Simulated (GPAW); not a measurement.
## Optical response of BaS

Wanted: where BaS starts to absorb, how strongly, and its refractive index.

Program: GPAW 26.7.0. Level of theory: DFT, PBE, plane-wave PAW (GPAW data sets), scalar-relativistic, RPA, optical limit. Results are calculated unless marked as measured.

Report form: the programs' logs are mostly left out.

## Step 1: Set-up

It takes space group Fm-3m (No. 225, cubic). Conventional cell: a = 6.388 Å, b = 6.388 Å, c = 6.388 Å, α = 90.00°, β = 90.00°, γ = 90.00°. Nearest to Ba lie 6 S at 3.19 Å. S has 6 Ba at 3.19 Å nearest. Farther neighbours and most contacts between anions are not listed.

## Step 2: Ground state

The self-consistent density comes first; it also tells whether there is a gap, which decides the occupations and the need for a Drude term.

This step: DFT, PBE, plane-wave PAW (GPAW data sets), scalar-relativistic, ground state (GPAW 26.7.0).

gs.py reads:

```python
from ase import Atoms
from ase.dft.bandgap import bandgap
from gpaw import GPAW, PW, FermiDirac

atoms = Atoms(['Ba', 'S'],
              cell=[[0.000000000000, 3.193750000000, 3.193750000000],
                    [3.193750000000, 0.000000000000, 3.193750000000],
                    [3.193750000000, 3.193750000000, 0.000000000000]],
              scaled_positions=[[0.000000000000, 0.000000000000, 0.000000000000],
                                [0.500000000000, 0.500000000000, 0.500000000000]],
              pbc=[True, True, True])
atoms.calc = GPAW(mode=PW(500), xc='PBE', kpts={'size': (6, 6, 6), 'gamma': True},
                  occupations=FermiDirac(0.05), maxiter=150, txt='gs.txt')
print('energy (eV)', atoms.get_potential_energy())
print('Fermi level (eV)', atoms.calc.get_fermi_level())
print('valence electrons', atoms.calc.get_number_of_electrons())
print('gap (eV)', bandgap(atoms.calc, output=None)[0])
print('direct gap (eV)', bandgap(atoms.calc, direct=True, output=None)[0])
atoms.calc.write('gs.gpw')
```

Launch:

```bash
$ OMP_NUM_THREADS=1 python gs.py
```

Run time: 9.7 s. Hardware: 1 thread of Arm Neoverse N1, shared host; peak memory 0.14 GiB.

Numbers from this step:

- energy: -10.16 eV
- Fermi energy: 6.031 eV
- gap on the k-mesh: 2.773 eV
- direct gap on the mesh: 3.164 eV
- electrons: 16

There is a gap, 2.77 eV on this mesh (points off the mesh can give less), so no carriers' term is needed.

## Step 3: Bands for the response

At the fixed density, many empty bands are solved on the mesh of the response, since the spectrum sums over them.

This step: DFT, PBE, plane-wave PAW (GPAW data sets), scalar-relativistic, bands at fixed density (GPAW 26.7.0).

nscf.py reads:

```python
from ase.dft.bandgap import bandgap
from gpaw import GPAW, FermiDirac

calc = GPAW('gs.gpw').fixed_density(kpts={'size': (9, 9, 9), 'gamma': True}, nbands=45, convergence={'bands': 39},
                                    occupations=FermiDirac(0.001), txt='nscf.txt')
print('gap (eV)', bandgap(calc, output=None)[0])
print('direct gap (eV)', bandgap(calc, direct=True, output=None)[0])
print('top band over the Fermi level (eV)', min(calc.get_eigenvalues(kpt=k)[38] for k in range(len(calc.get_ibz_k_points()))) - calc.get_fermi_level())
calc.write('full.gpw', mode='all')
```

Launch:

```bash
$ OMP_NUM_THREADS=1 python nscf.py
```

Run time: 1.8 min. Hardware: 1 thread; peak memory 0.2 GiB.

Read-outs, printed or worked out from the files:

| Item | Value |
| --- | --- |
| gap on the k-mesh | 2.168 eV |
| direct gap on the mesh | 2.304 eV |

## Step 4: Dielectric function, RPA

Local fields let the induced charge screen the field inside the cell, which as a rule lowers ε, most along directions where the density is uneven.

This step: DFT, PBE, plane-wave PAW (GPAW data sets), scalar-relativistic, RPA, optical limit (GPAW 26.7.0).

df.py reads:

```python
from gpaw.response.df import DielectricFunction

df = DielectricFunction('full.gpw', frequencies={'type': 'nonlinear', 'domega0': 0.03, 'omega2': 8},
                        ecut=50,
                        eta=0.15,
                        nbands=39,
                        txt='df.txt')
for direction in ['x', 'z']:
    df.get_dielectric_function(xc='RPA', direction=direction, filename=f'df_{direction}.csv')
```

Launch:

```bash
$ OMP_NUM_THREADS=1 python df.py
```

The job ended after 16 s (1 thread; peak memory 0.3 GiB).

Read-outs, printed or worked out from the files:

| Item | Value |
| --- | --- |
| electronic dielectric constant ε∞, mean over x, y and z (by symmetry where fewer were run) | 4.493 |
| main peak of Im epsilon, first axis | 6.832 eV |
| centre of weight of the strongest loss peak in the window | 11.12 eV |

Values under the direct gap are tails of Lorentzian lines. The Im ε, E ∥ x or z by photon energy; read off at these points:

```
photon energy (eV)  Im ε, E ∥ x or z
              0.00                 0
              0.50            0.0198
              1.00            0.0447
              1.50            0.0867
              2.00             0.224
              2.50             0.815
              3.00              1.33
              3.50              1.61
              4.00              2.60
              4.50              2.98
              5.00              3.80
              5.50              5.19
              6.00              5.50
              6.50              5.73
              6.82              6.41
              7.00              5.41
              7.50              5.11
              8.00              3.29
              8.50              2.59
              9.00              1.57
              9.35              2.04
              9.50              1.53
             10.00              1.14
             10.50              1.23
             11.00             0.971
             11.50             0.808
             12.00             0.698
             12.50             0.647
             13.00             0.591
             13.50             0.585
```

Re ε, E ∥ x or z against photon energy:

```
photon energy (eV)  Re ε, E ∥ x or z
               0.0              4.49
               0.5              4.53
               1.0              4.63
               1.5              4.84
               2.0              5.26
               2.5              5.71
               3.0              5.35
               3.5              5.62
               4.0              5.50
               4.5              5.34
               5.0              5.37
               5.5              4.59
               6.0              4.09
               6.5              2.19
               7.0             0.130
               7.5            -0.322
               8.0             -1.06
               8.5             -1.01
               9.0            -0.528
               9.5            -0.574
              10.0            -0.136
              10.5             0.127
              11.0             0.235
              11.5             0.398
              12.0             0.439
              12.5             0.688
              13.0             0.952
              13.5              1.19
```

Refractive index n and extinction k against photon energy:

```
photon energy (eV)      n        k
               0.0   2.12        0
               0.5   2.13  0.00465
               1.0   2.15   0.0104
               1.5   2.20   0.0197
               2.0   2.29   0.0487
               2.5   2.39    0.170
               3.0   2.33    0.286
               3.5   2.39    0.337
               4.0   2.41    0.540
               4.5   2.39    0.624
               5.0   2.44    0.778
               5.5   2.40     1.08
               6.0   2.34     1.18
               6.5   2.04     1.40
               7.0   1.67     1.63
               7.5   1.55     1.65
               8.0   1.09     1.50
               8.5  0.942     1.38
               9.0  0.752     1.04
               9.5  0.729     1.05
              10.0  0.711    0.800
              10.5  0.827    0.746
              11.0  0.786    0.618
              11.5  0.806    0.501
              12.0  0.795    0.439
              12.5  0.903    0.358
              13.0   1.02    0.290
              13.5   1.12    0.261
```

Values under the direct gap are tails of Lorentzian lines. The Im ε, E ∥ x or z by photon energy; read off at these points:

```
photon energy (eV)  without local fields  with local fields
              0.00                     0                  0
              0.50                0.0257             0.0198
              1.00                0.0583             0.0447
              1.50                 0.114             0.0867
              2.00                 0.296              0.224
              2.50                  1.11              0.815
              3.00                  1.85               1.33
              3.50                  2.22               1.61
              4.00                  3.39               2.60
              4.50                  3.78               2.98
              5.00                  5.02               3.80
              5.50                  6.56               5.19
              6.00                  7.15               5.50
              6.12                  7.52               5.99
              6.50                  6.80               5.73
              6.82                  7.21               6.41
              7.00                  5.77               5.41
              7.50                  5.47               5.11
              8.00                  3.48               3.29
              8.50                  2.54               2.59
              9.00                  1.62               1.57
              9.50                  1.43               1.53
             10.00                  1.31               1.14
             10.50                  1.61               1.23
             11.00                  1.42              0.971
             11.50                  1.23              0.808
             12.00                 0.971              0.698
             12.50                 0.992              0.647
             13.00                  1.26              0.591
             13.50                  1.54              0.585
```

The reflectivity at normal incidence, E ∥ x or z has structure finer than the step of the table below, so its rows give means over 0.5 eV, whole bins alone (the curve runs from 0 to 14.0 eV). Peaks (eV: height): 7.91: 35.7, 9.48: 29.1.

The reflectivity at normal incidence, E ∥ x or z by photon energy; means over each step:

```
photon energy (eV)  reflectivity at normal incidence, E ∥ x or z (%)
               0.5                                              13.0
               1.0                                              13.4
               1.5                                              14.1
               2.0                                              15.5
               2.5                                              17.0
               3.0                                              17.0
               3.5                                              17.7
               4.0                                              18.8
               4.5                                              19.5
               5.0                                              21.7
               5.5                                              23.9
               6.0                                              25.3
               6.5                                              27.7
               7.0                                              30.6
               7.5                                              32.4
               8.0                                              34.1
               8.5                                              33.4
               9.0                                              26.0
               9.5                                              25.3
              10.0                                              18.3
              10.5                                              14.2
              11.0                                              12.2
              11.5                                              8.65
              12.0                                              6.41
              12.5                                              3.40
              13.0                                              2.03
              13.5                                              1.98
```

At chosen wavelengths:

```
wavelength (nm)     n      k  R (%)     1/α
           1550  2.14  0.008   13.2   16 µm
           1064  2.16  0.013   13.5  6.6 µm
            633  2.28  0.044   15.3  1.2 µm
            450  2.37  0.306   17.3  117 nm
            405  2.36  0.290   17.0  111 nm
            248  2.44  0.777   21.6   25 nm
            193  2.06  1.405   27.3   11 nm
```

Below the direct gap, k and the depth come from the tails of the Lorentzian lines, not from transitions.

Rows near the edge hang on the gap, which this functional as a rule makes too small, and phonon-assisted absorption is left out.

## Step 5: Summary of results

```yaml
electronic_dielectric_constant_eps_infinity_mean_over_x_y_and_z_by_symmetry_where_fewer_were_run_rpa: 4.49
main_peak_of_im_epsilon_first_axis: 6.83 eV
centre_of_weight_of_the_strongest_loss_peak_in_the_window_first_axis: 11.1 eV
```

**Reading.** At this level (PBE, RPA) BaS has ε∞ = 4.49 and n = 2.14 at 1550 nm, and Im ε peaks at 6.8 eV. On the mesh the gap is 2.17 eV and the least direct gap 2.30 eV, so on this mesh the band edges lie at different points. Local fields change the static value along x from 5.29 to 4.49 (-15 %). Distinct maxima of Im ε, read by a parabola through the highest points, lie at 5.55 eV (5.3), 6.23 eV (6.1), 6.83 eV (6.4) and 9.32 eV (2.1). Excitons and phonon-assisted transitions are missing; PBE gaps are as a rule too small, which pulls the onset down and ε∞ up. Spin-orbit coupling is left out although heavy atoms are present. The sum runs over mesh points, so small or evenly spaced maxima can still be ripples of the mesh.

[Machine, clock and banner lines and Python warnings are left out of the logs.]

[Logs are printed without paths, hosts, clocks, repeated set-up lines and the standing remarks that a program may print on its own settings, such as how far it seeks lower states.]

[Hosts, paths, dates, database ids (printed as entryN), source tags and the programs' standing remarks are cut or masked in the printed files.]
